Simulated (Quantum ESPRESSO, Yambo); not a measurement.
# A GW chain in Yambo: TlBr (Pm-3m), part 3 of 3

Aim: the G0W0 gap of TlBr (Pm-3m) on PBE, step by step.

Quantum ESPRESSO 7.5 and Yambo 5.3.0; PBE and many-body steps on it, plane waves. Known limits of the many-body steps: not at the basis limit; no spin-orbit coupling; coarse k mesh.

So far. Step 3 (Bands along the symmetry lines): The gap is 1.864 eV, as in the run before at this level. Step 4 (Empty states on the mesh, 4×4×4 mesh, 111 bands): On this mesh the gap is 1.864 eV.

## 6. Screening and self-energy, 4×4×4 mesh, 111 bands, screening to 149.7 eV

Now the one-shot GW correction: screening in the RPA, then the self-energy of the levels asked for.

This step: G0W0 on PBE, plane waves, norm-conserving pseudopotentials.

gw1.in reads:

```
HF_and_locXC
gw0
dyson
ppa
em1d
rim_cut
RandQpts= 1000000
RandGvec= 1 RL
EXXRLvcs= 76 Ry
VXCRLvcs= 304 Ry
Chimod= "HARTREE"
% BndsRnXp
 1 | 111 |
%
NGsBlkXp= 11 Ry
% LongDrXp
 1 | 1 | 1 |
%
% GbndRnge
 1 | 111 |
%
DysSolver= "n"
ExtendOut
PPAPntXp= 27.21138 eV
% QPkrange
 1 | 10 | 11 | 23 |
%
```

Started as:

```
$ OMP_NUM_THREADS=1 mpirun -n 4 yambo -F gw1.in -J gw1 -C gw1 > gw1.log
```

The log of the run:

```text
 Yambo, version 5.3.0

 [02] CORE Variables Setup
 =========================

  [... cell, symmetries and grids as in the set-up ...]

  [02.05] Energies & Occupations
  ==============================

  [X] === General ===
  [X] Electronic Temperature                        :  0.000000  0.000000 [eV K]
  [X] Bosonic    Temperature                        :  0.000000  0.000000 [eV K]
  [X] Finite Temperature mode                       : no
  [X] El. density                                   :  0.60275E+24 [cm-3]
  [X] Fermi Level                                   :  7.529349 [eV]

  [X] === Gaps and Widths ===
  [X] Conduction Band Min                           :  1.864467 [eV]
  [X] Valence Band Max                              :  0.000000 [eV]
  [X] Filled Bands                                  :  19
  [X] Empty Bands                                   :   20  111
  [X] Direct Gap                                    :  1.864467 [eV]
  [X] Direct Gap localized at k                     :  3
  [X] Indirect Gap                                  :  1.864467 [eV]
  [X] Indirect Gap between kpts                     :  3  3
  [X] Last valence band width                       :  1.916830 [eV]
  [X] 1st conduction band width                     :  5.155643 [eV]

 [03] Transferred momenta grid and indexing
 ==========================================

 IBZ Q-points                                      :  10
 BZ  Q-points                                      :   64

 K/Q-points units:
 rlu = crystal or reduced units; cc = cartesian coordinates; iku = interal k-units

 Q [ 1]         [rlu]:  0.000000  0.000000  0.000000
 Q [ 2]         [rlu]:  0.000000  0.000000  0.250000
 Q [ 3]         [rlu]:  0.000000  0.000000 -0.500000
 Q [ 4]         [rlu]:  0.000000  0.250000  0.250000
 Q [ 5]         [rlu]:  0.000000  0.250000 -0.500000
 Q [ 6]         [rlu]:  0.000000 -0.500000 -0.500000
 Q [ 7]         [rlu]:  0.250000  0.250000  0.250000
 Q [ 8]         [rlu]:  0.250000  0.250000 -0.500000
 Q [ 9]         [rlu]:  0.250000 -0.500000 -0.500000
 Q [10]         [rlu]: -0.500000 -0.500000 -0.500000

 [04] Coloumb potential Random Integration (RIM)
 ===============================================

  [04.01] RIM initialization
  ==========================

  * Diagonal components only detected *

  8 x (sBL volume)        :  0.072879 [a.u.]
  sBZ random points       :  1000000
  Points outside the sBZ  :   7992674
  RL volume               :  0.583034 [a.u.]
  Integrated volume       :  0.583568 [a.u.]

  [04.02] RIM integrals
  =====================

  Gamma point sphere radius             :  0.075768 [a.u.]
  Points outside the sphere             :   799758
  [Int_sBZ(q=0) 1/q^2]*(Vol_sBZ)^(-1/3) =:  7.677921
                                 should be <:  7.795600

  Summary of Coulomb integrals for non-metallic bands |Q|[au] RIM/Bare

  Q [1] 0.100000E-4 0.984904 * Q [2] 0.208852 1.050352
  Q [4] 0.295361 1.048056 * Q [7] 0.361742 1.034451
  Q [3] 0.417703 1.019613 * Q [5] 0.467007 1.017752
  Q [8] 0.511580 1.015471 * Q [6] 0.590722 1.012155
  Q [9] 0.626555 1.010963 * Q [10] 0.723483 1.008585

 [05] Dipoles
 ============

  [05.01] Setup: observables and procedures
  =========================================

 [06] Dynamic Dielectric Matrix (PPA)
 ====================================

 [WR./gw1//ndb.pp]---------------------------------------------------------------
  Brillouin Zone Q/K grids (IBZ/BZ)                :   10   64   10   64
  RL vectors                                       :   6031 [WF]
  Coulomb cutoff potential                         : none
  Electronic Temperature                           :  0.000000 [K]
  Bosonic    Temperature                           :  0.000000 [K]
  PPA    diel. fun.  energies                      : Perdew, Burke & Ernzerhof(X)+Perdew, Burke & Ernzerhof(C)
  wavefunctions                                    : Perdew, Burke & Ernzerhof(X)+Perdew, Burke & Ernzerhof(C)
  Global Gauge                                     : length
  X matrix size                                    :  257
  X band range                                     :    1  111
  X e/h energy range                               : -1.000000 -1.000000 [eV]
  X Time ordering                                  : R
  X Hxc Kernel                                     : HARTREE
  X Drude frequency                                :  0.000000  0.000000
  X poles                                          :  100.0000 [o/o]
  RL vectors in the sum                            :   6031
  [r,Vnl] included                                 : yes
  Field direction                                  :  0.577350E-5  0.577350E-5  0.577350E-5
  BZ energy Double Grid                            : no
  BZ energy DbGd points                            : 0
  BZ Q point size factor                           : -1.000000
  X Optical Averaged directions                    : none

 [07] Local Exchange-Correlation + Non-Local Fock
 ================================================

 [VXC] Plane waves :   38089
 [EXS] Plane waves :   4801

 QP @ state[ 1 ] K range:   1  10
 QP @ state[ 1 ] b range:  11  23

 [xc] Functional : Perdew, Burke & Ernzerhof(X)+Perdew, Burke & Ernzerhof(C)
 [xc] LIBXC used to calculate xc functional
  PP Number of Atomic Species                      :  2
  NLCC RL compoments                               :   38089
  PP Number of Atomic Species                      :  2
  NLCC RL compoments                               :   38089

 [xc] E_xc :  -27.31938 [Ha]
      E_xc :  -54.63876 [Ry]

  Local XC kind (lXC) : Perdew, Burke & Ernzerhof(X)+Perdew, Burke & Ernzerhof(C)
  Non-Local XC kind (nlXC) : Hartree-Fock

  Corrections @ K [1] :  [eV]
 <11|nlXC|11> = -31.04822 -0.15595E-16 <11|lXC|11> = -24.04315  0.000000
 <12|nlXC|12> = -31.04822 -0.91972E-17 <12|lXC|12> = -24.04315  0.000000
 <13|nlXC|13> = -31.49240  0.95622E-17 <13|lXC|13> = -24.46850  0.000000
 <14|nlXC|14> = -31.49238  0.46673E-17 <14|lXC|14> = -24.46850 -0.47204E-16
 <15|nlXC|15> = -31.49238 -0.24318E-17 <15|lXC|15> = -24.46850  0.000000
 <16|nlXC|16> = -15.55266  0.98021E-17 <16|lXC|16> = -12.36637  0.000000
 <17|nlXC|17> = -18.77174  0.13091E-17 <17|lXC|17> = -13.88546 -0.75527E-15
 <18|nlXC|18> = -18.77201 -0.27374E-17 <18|lXC|18> = -13.88546  0.000000
 <19|nlXC|19> = -18.77187  0.22647E-16 <19|lXC|19> = -13.88546  0.000000
 <20|nlXC|20> = -4.239406 -0.22236E-17 <20|lXC|20> = -8.545527  0.000000
[...]
Corrections @ K [2] :  [eV]
[...]
Corrections @ K [3] :  [eV]
[...]
Corrections @ K [4] :  [eV]
[...]
Corrections @ K [5] :  [eV]
[...]
[... 4 further k-points ...]
  Corrections @ K [10] :  [eV]
[...]
<19|nlXC|19> = -18.81068  0.53790E-18 <19|lXC|19> = -13.78512  0.000000
 <20|nlXC|20> = -5.383915  0.14372E-17 <20|lXC|20> = -8.827225  0.000000
 <21|nlXC|21> = -5.384014 -0.53584E-18 <21|lXC|21> = -8.827225 -0.11801E-16
 <22|nlXC|22> = -5.383925  0.32999E-17 <22|lXC|22> = -8.827226  0.18882E-15
 <23|nlXC|23> = -6.446399  0.32785E-18 <23|lXC|23> = -11.19059  0.000000

  [07.01] Hartree-Fock occupations report
  =======================================

  [Hartree-Fock] === General ===
  [Hartree-Fock] Electronic Temperature             :  0.000000  0.000000 [eV K]
  [Hartree-Fock] Bosonic    Temperature             :  0.000000  0.000000 [eV K]
  [Hartree-Fock] Finite Temperature mode            : no
  [Hartree-Fock] El. density                        :  0.60275E+24 [cm-3]
  [Hartree-Fock] Fermi Level                        :  7.529349 [eV]

  [Hartree-Fock] === Gaps and Widths ===
  [Hartree-Fock] Conduction Band Min                :  5.091795 [eV]
  [Hartree-Fock] Valence Band Max                   : -3.314796 [eV]
  [Hartree-Fock] Filled Bands                       :  19
  [Hartree-Fock] Empty Bands                        :   20  111
  [Hartree-Fock] Direct Gap                         :  8.406590 [eV]
  [Hartree-Fock] Direct Gap localized at k          :  3
  [Hartree-Fock] Indirect Gap                       :  8.406590 [eV]
  [Hartree-Fock] Indirect Gap between kpts          :  3  3
  [Hartree-Fock] Last valence band width            :  3.627588 [eV]
  [Hartree-Fock] 1st conduction band width          :  6.234436 [eV]

 [08] Dyson equation: Newton solver
 ==================================

  [08.01] G0W0 (W PPA)
  ====================

  [  GW  ] Bands range     :    1  111
  [GW/PPA] G damping       :  0.100000 [eV]

  QP @ state[ 1 ] K range:   1  10
  QP @ state[ 1 ] b range:  11  23

   Sc/G bands                                       :    1  111
   Sc/G damping                                     :  0.100000 ev
   Sc bands terminator                              : no
   Sx RL components                                 :   4801

   QP @ state[ 1 ] K range                          :   1  10
   QP @ state[ 1 ] b range                          :  11  23
   GF energies kind                                 : Perdew, Burke & Ernzerhof(X)+Perdew, Burke & Ernzerhof(C)
   GF WF`s kind                                     : Perdew, Burke & Ernzerhof(X)+Perdew, Burke & Ernzerhof(C)
   Xs energies kind                                 : Perdew, Burke & Ernzerhof(X)+Perdew, Burke & Ernzerhof(C)
   Xs WF`s kind                                     : Perdew, Burke & Ernzerhof(X)+Perdew, Burke & Ernzerhof(C)

 [11] Game Over & Game summary
```

Numbers from this step:

| Item | Value |
| --- | --- |
| G0W0 gap on the mesh | 3.395 eV |
| starting gap on the mesh | 1.864 eV |
| k of the valence top | 0, 0, -0.5 |
| k of the conduction bottom | 0, 0, -0.5 |
| least direct G0W0 gap on the computed points | 3.395 eV |
| Z at the valence top | 0.8095 |
| Z at the conduction bottom | 0.8334 |

The gap on the mesh goes from 1.86 eV to 3.39 eV, a correction of +1.53 eV.

Limits: finite bands, cutoff and mesh; no spin-orbit coupling; coarse k mesh. v1 is the top filled band, c1 the lowest empty one. The levels before and after the correction (eV, zero at the valence-band top of each column):

```csv
,conduction bottom,valence top
Kohn-Sham,1.86,0.00
G0W0,3.39,0.00
```

```csv
,level,energy (eV)
Kohn-Sham,(0 0 -0.5) v4,-5.533
Kohn-Sham,(0 0 -0.5) v3-v2,-0.801
Kohn-Sham,(0 0 -0.5) v1,0.000
Kohn-Sham,(0 0 -0.5) c1,1.864
Kohn-Sham,(0 0 -0.5) c2-c3,5.773
Kohn-Sham,(0 0 -0.5) c4,8.021
G0W0,(0 0 -0.5) v4,-5.629
G0W0,(0 0 -0.5) v3-v2,-1.141
G0W0,(0 0 -0.5) v1,0.000
G0W0,(0 0 -0.5) c1,3.395
G0W0,(0 0 -0.5) c2-c3,7.754
G0W0,(0 0 -0.5) c4,9.776
```

## 7. Where the time went

Times are wall times on the hardware named with each run, good to a factor of about two.

```csv
step,time,memory (GiB)
ground state,6.8 s,0.33
bands along the symmetry lines,3.9 s,0.28
empty states on the mesh,6.6 s,0.42
```

## 8. Outcome

| Item | Value |
| --- | --- |
| PBE gap | 1.86 eV, direct |
| G0W0 gap on the mesh | 3.39 eV |
| GW settings | 4×4×4 mesh, 111 bands, screening to 149.7 eV, Godby-Needs plasmon pole |
| known limits | not at the basis limit; no spin-orbit coupling; coarse k mesh |

In words: G0W0 moves the gap on the mesh from 1.86 eV to 3.39 eV (+1.53 eV), with Z of 0.81 and 0.83 at the edges. The dearest step here is «screening and self-energy». Bands and cutoff are finite, so the gap is not at the basis limit. The miss can reach some tenths of an eV and take either sign; the mesh is an error of its own. The 4×4×4 mesh is coarse for this cell, which bears on the long-range parts of exchange and screening. Where an edge is built on 6p states of lead, bismuth or thallium, scalar-relativistic gaps usually stand too wide, by a few tenths to over one eV. The many-body steps are scalar-relativistic: spin-orbit coupling is not in them.

[Paths, hosts, dates, memory and timing lines, banners, echoed tables and standing remarks are left out of the program output.]

[Logs are printed without paths, hosts, clocks, repeated set-up lines and the standing remarks that a program may print on its own settings, such as how far it seeks lower states.]

[Runs of the session that timed out or met a known fault of the program may be left out.]

[Hosts, paths, dates, database ids (printed as entryN), source tags and the programs' standing remarks are cut or masked in the printed files.]
